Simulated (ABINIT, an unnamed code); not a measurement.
# LiCl (P6_3mc): one start, several treatments of the self-energy, part 2 of 2

Aim: compare treatments of exchange, screening and correlation for the gap of LiCl (P6_3mc).

ABINIT 10.8.3; LDA and many-body steps on it, plane waves. Known limits of the many-body steps: not at the basis limit; coarse k mesh.

So far. Step 5 (G0W0, Hybertsen-Louie plasmon pole): Against G0W0 in ABINIT (3×3×2 mesh, 88 bands, screening to 114.3 eV, Godby-Needs plasmon pole), the gap moves by +0.192 eV. Step 6 (G0W0, Engel-Farid plasmon pole): Against G0W0 in ABINIT (3×3×2 mesh, 88 bands, screening to 114.3 eV, Godby-Needs plasmon pole), the gap moves by +0.100 eV.

### Step 7. One-shot Hartree-Fock

This step: one-shot Hartree-Fock on LDA, plane waves, norm-conserving pseudopotentials.

The input, run.abi:

```
acell 3*1.0 Angstrom
rprim 
  3.924882208329 0.000000000018 0.000000000000
  -1.962441104180 3.399047699266 0.000000000000
  0.000000000000 0.000000000000 6.357161000000
ntypat 2
znucl 3 17
natom 4
typat 1 1 2 2
xred 
  0.666666666667 0.333333333333 0.876017000000
  0.333333333333 0.666666666667 0.376017000000
  0.666666666667 0.333333333333 0.498984000000
  0.333333333333 0.666666666667 0.998984000000
pp_dirpath "pseudos"
pseudos "Li.upf, Cl.upf"
ecut 33
ngkpt 3 3 2
nshiftk 1
shiftk 0 0 0
kptopt 1
chksymbreak 0
istwfk *1
occopt 1
irdwfk 1
optdriver 4
nband 14
gwcalctyp 5
ecutsigx 33
symsigma 1
nkptgw 1
kptgw 
  0.0000000000 0.0000000000 0.0000000000
bdgw 
  8 12
ixc_sigma 40
fftgw 31
indata_prefix "in"
outdata_prefix "out"
tmpdata_prefix "tmp"
```

Launch:

```console
OMP_NUM_THREADS=1 mpirun -n 4 abinit run.abi > log
```

Numbers of over 12 decimals in the logs are rounded to 6 here.

Output:

```text
.Version 10.8.3 of ABINIT. v10.8.2 released Aug 2026.

 Symmetries : space group P6_3 m c (#186); Bravais hP (primitive hexag.)
[... echo of the input left out ...]
== DATASET  1 ==================================================================
-   mpi_nproc: 4, omp_nthreads: 1 (-1 if OMP is not activated)

--- !DatasetInfo
iteration_state: {dtset: 1, }
dimensions: {natom: 4, nkpt: 6, mband: 14, nsppol: 1, nspinor: 1, nspden: 1, mpw: 5228, }
cutoff_energies: {ecut:  33.0, pawecutdg:  -1.0, }
[...]
10  -1.790 -14.304 -18.616   0.000   1.000   0.000 -18.616  -4.312  -6.101
       11   3.728  -7.876  -3.504   0.000   1.000   0.000  -3.504   4.372   8.100
       12   6.014  -8.461  -3.676   0.000   1.000   0.000  -3.676   4.786  10.800

== END DATASET(S) ==============================================================
================================================================================

 -outvars: echo values of variables after computation  --------
           etotal      0.0000000000E+00
            nband          14
             nkpt           6
          spgroup         186
 [... the other variables as echoed above ...]

 Calculation completed.
```

Hardware: 4 MPI ranks of Arm Neoverse V1, shared host.

Numbers from this step:

| Item | Value |
| --- | --- |
| quasiparticle gap on the points computed | 14.20 eV |
| starting gap on the mesh | 5.518 eV |
| k of the valence top | 0, 0, 0 |
| k of the conduction bottom | 0, 0, 0 |
| least direct quasiparticle gap on the computed points | 14.20 eV |

Against G0W0 in ABINIT (3×3×2 mesh, 88 bands, screening to 114.3 eV, Godby-Needs plasmon pole), the gap moves by +5.684 eV.

### Step 8. Screening, 3×3×2 mesh, 88 bands, screening to 114.3 eV

This step: RPA screening on LDA, plane waves, norm-conserving pseudopotentials.

run.abi: that of step 7 with these lines changed.

```diff
@@ -25,14 +25,14 @@
 irdwfk 1
-optdriver 4
-nband 14
-gwcalctyp 5
-ecutsigx 33
-symsigma 1
-nkptgw 1
-kptgw 
-  0.0000000000 0.0000000000 0.0000000000
-bdgw 
-  8 12
-ixc_sigma 40
-fftgw 31
+optdriver 3
+nband 88
+ecuteps 4.2
+inclvkb 2
+awtr 1
+symchi 1
+gwcalctyp 2
+nfreqre 16
+freqremax 40 eV
+nfreqim 8
+spmeth 1
+nomegasf 120
 indata_prefix "in"
```

Output:

```text
.Version 10.8.3 of ABINIT. v10.8.2 released Aug 2026.

 Symmetries : space group P6_3 m c (#186); Bravais hP (primitive hexag.)
[... echo of the input left out ...]
== DATASET  1 ==================================================================
-   mpi_nproc: 4, omp_nthreads: 1 (-1 if OMP is not activated)

--- !DatasetInfo
iteration_state: {dtset: 1, }
dimensions: {natom: 4, nkpt: 6, mband: 88, nsppol: 1, nspinor: 1, nspden: 1, mpw: 5228, }
cutoff_energies: {ecut:  33.0, pawecutdg:  -1.0, }
electrons: {nelect:   2.00000000E+01, charge:   0.00000000E+00, occopt:   1.00000000E+00, tsmear:   1.00000000E-02, }

 SCREENING: Calculation of the susceptibility and dielectric matrices

 Based on a program developped by R.W. Godby, V. Olevano, G. Onida, and L. Reining.
 Incorporated in ABINIT by V. Olevano, G.-M. Rignanese, and M. Torrent.
.Using double precision arithmetic ; gwpc =  8

[... cell and pseudopotentials left out ...]
--------------------------------------------------------------------------------

 ==== K-mesh for the wavefunctions ====
 Number of points in the irreducible wedge :     6
[... list of points left out ...]
 Together with 12 symmetry operations and time-reversal symmetry
 yields    18 points in the full Brillouin Zone.

 ==== Q-mesh for the screening function ====
 Number of points in the irreducible wedge :     6
[... list of points left out ...]
 Together with 12 symmetry operations and time-reversal symmetry
 yields    18 points in the full Brillouin Zone.

 setmesh: FFT mesh size selected  =    30x   30x   48
          total number of points  =        43200

 vcoul_init : cutoff-mode = AUXILIARY_FUNCTION
 q-points for optical limit:   1
     1)      0.000010    0.000020    0.000030

- screening: taking advantage of time-reversal symmetry
- Maximum band index for partially occupied states nbvw = 10
- Remaining bands to be divided among processors   nbcw = 78
- Number of bands treated by each node ~19

 Number of electrons calculated from density =   20.0000; Expected =   20.0000
 average of density, n =  0.034945
 r_s =    1.8975
 omega_plasma =   18.0322 [eV]

 calculating chi0 at frequencies [eV] :
  1    0.000000E+00    0.000000E+00
  2    2.666667E+00    0.000000E+00
  3    5.333333E+00    0.000000E+00
[...]
23    0.000000E+00    4.592488E+01
 24    0.000000E+00    6.466273E+01

--------------------------------------------------------------------------------
  q-point number  1        q = ( 0.000000, 0.000000, 0.000000) [r.l.u.]
--------------------------------------------------------------------------------
[... chi0 elements left out ...]
  [... further frequencies ...]

 No. of calculated frequencies >  15, stop printing
 For q-point:  0.000010 0.000020 0.000030
  dielectric constant =   2.4476
  dielectric constant without local fields =   2.8990

  Average fulfillment of the sum rule on Im[epsilon] for q-point    1 :     64.54  [%]
[... wings left out ...]
  q-point number  2        q = ( 0.333333, 0.000000, 0.000000) [r.l.u.]
--------------------------------------------------------------------------------
[... chi0 elements left out ...]
  [... further frequencies ...]

 No. of calculated frequencies >  15, stop printing
  Average fulfillment of the sum rule on Im[epsilon] for q-point    2 :     69.17  [%]

 [... 4 further q-points ...]
```

Hardware: 4 MPI ranks.

Numbers from this step:

```yaml
eps_infinity_with_local_fields_on_this_mesh_along_the_program_s_q_direction: 2.448
the_same_without_local_fields: 2.899
plasma_frequency: 18.03 eV
plane_waves_in_the_screening_matrix: 245
```

### Step 9. G0W0, contour deformation

This step: G0W0 on LDA, plane waves, norm-conserving pseudopotentials.

run.abi: that of step 8 with these lines changed.

```diff
@@ -25,14 +25,14 @@
 irdwfk 1
-optdriver 3
+optdriver 4
 nband 88
+gwcalctyp 2
+ecutsigx 33
+symsigma 1
+nkptgw 1
+kptgw 
+  0.0000000000 0.0000000000 0.0000000000
+bdgw 
+  8 12
 ecuteps 4.2
-inclvkb 2
-awtr 1
-symchi 1
-gwcalctyp 2
-nfreqre 16
-freqremax 40 eV
-nfreqim 8
-spmeth 1
-nomegasf 120
+irdscr 1
 indata_prefix "in"
```

Output:

```text
.Version 10.8.3 of ABINIT. v10.8.2 released Aug 2026.

 Symmetries : space group P6_3 m c (#186); Bravais hP (primitive hexag.)
[... echo of the input left out ...]
== DATASET  1 ==================================================================
-   mpi_nproc: 4, omp_nthreads: 1 (-1 if OMP is not activated)

--- !DatasetInfo
iteration_state: {dtset: 1, }
dimensions: {natom: 4, nkpt: 6, mband: 88, nsppol: 1, nspinor: 1, nspden: 1, mpw: 5228, }
cutoff_energies: {ecut:  33.0, pawecutdg:  -1.0, }
[...]
9  -1.808 -14.293 -18.667   2.230   0.799  -0.252 -16.006  -1.713  -3.521
[...]
12   6.014  -8.461  -3.676  -2.928   0.851  -0.175  -6.880   1.581   7.595
       12   0.000   0.000   0.000  -0.002   0.000   0.000  -0.002  -0.002  -0.002

== END DATASET(S) ==============================================================
================================================================================

 -outvars: echo values of variables after computation  --------
           etotal      0.0000000000E+00
            nband          88
             nkpt           6
          spgroup         186
 [... the other variables as echoed above ...]

 Calculation completed.
```

Numbers from this step:

```
G0W0 gap on the points computed              : 8.498 eV
starting gap on the mesh                     : 5.518 eV
k of the valence top                         : 0, 0, 0
k of the conduction bottom                   : 0, 0, 0
least direct G0W0 gap on the computed points : 8.498 eV
```

Against G0W0 in ABINIT (3×3×2 mesh, 88 bands, screening to 114.3 eV, Godby-Needs plasmon pole), the gap moves by −0.019 eV.

### Step 10. Side by side

| run | mesh | bands | screening cutoff (eV) | DFT gap (eV) | gap on the mesh (eV) | direct (eV) | ε∞ used |
| --- | --- | --- | --- | --- | --- | --- | --- |
| G0W0, Godby-Needs plasmon pole | 3×3×2 | 88 | 114.3 | 5.518 | 8.517 | 8.517 | 2.44 |
| G0W0, Hybertsen-Louie plasmon pole | 3×3×2 | 88 | 114.3 | 5.518 | 8.709 | 8.709 | 2.44 |
| G0W0, Engel-Farid plasmon pole | 3×3×2 | 88 | 114.3 | 5.518 | 8.617 | 8.617 | 2.44 |
| one-shot Hartree-Fock | 3×3×2 | - | - | 5.518 | 14.201 | 14.201 | - |
| G0W0, contour deformation | 3×3×2 | 88 | 114.3 | 5.518 | 8.498 | 8.498 | 2.45 |

### Step 11. Results

| Property | Result |
| --- | --- |
| G0W0, Godby-Needs plasmon pole | 8.517 eV |
| G0W0, Hybertsen-Louie plasmon pole | 8.709 eV |
| G0W0, Engel-Farid plasmon pole | 8.617 eV |
| one-shot Hartree-Fock | 14.201 eV |
| G0W0, contour deformation | 8.498 eV |
| known limits | not at the basis limit; coarse k mesh |

In words: G0W0, Hybertsen-Louie plasmon pole: +0.192 eV against G0W0, Godby-Needs plasmon pole. G0W0, Engel-Farid plasmon pole: +0.100 eV against G0W0, Godby-Needs plasmon pole. One-shot Hartree-Fock: +5.684 eV against G0W0, Godby-Needs plasmon pole. G0W0, contour deformation: −0.019 eV against G0W0, Godby-Needs plasmon pole. Bare exchange alone opens the gap to 14.20 eV; against G0W0, correlation takes back 5.68 eV. Bands and cutoff are finite, so the gap is not at the basis limit. The miss can reach some tenths of an eV and take either sign; the mesh is an error of its own. In the G0W0 runs levels were corrected at 1 k point alone, so a gap called «on the mesh» is the least over those, and an edge elsewhere would be missed. The 3×3×2 mesh is coarse for this cell, which bears on the long-range parts of exchange and screening.

[Paths, hosts, dates, memory and timing lines, banners, echoed tables and standing remarks are left out of the program output.]

[Logs are printed without paths, hosts, clocks, repeated set-up lines and the standing remarks that a program may print on its own settings, such as how far it seeks lower states.]

[Runs of the session that timed out or met a known fault of the program may be left out.]

[Hosts, paths, dates, database ids (printed as entryN), source tags and the programs' standing remarks are cut or masked in the printed files.]

[G0W0 gaps are taken among the corrected bands and points alone; a level outside them can change the order at an edge.]

[Where the unnamed code stands beside ABINIT at settings called matched, ABINIT's density can come from a denser mesh and the files from another edition; pairs whose starting gaps differed by over 0.03 eV were left out, so agreement reads better than it is.]
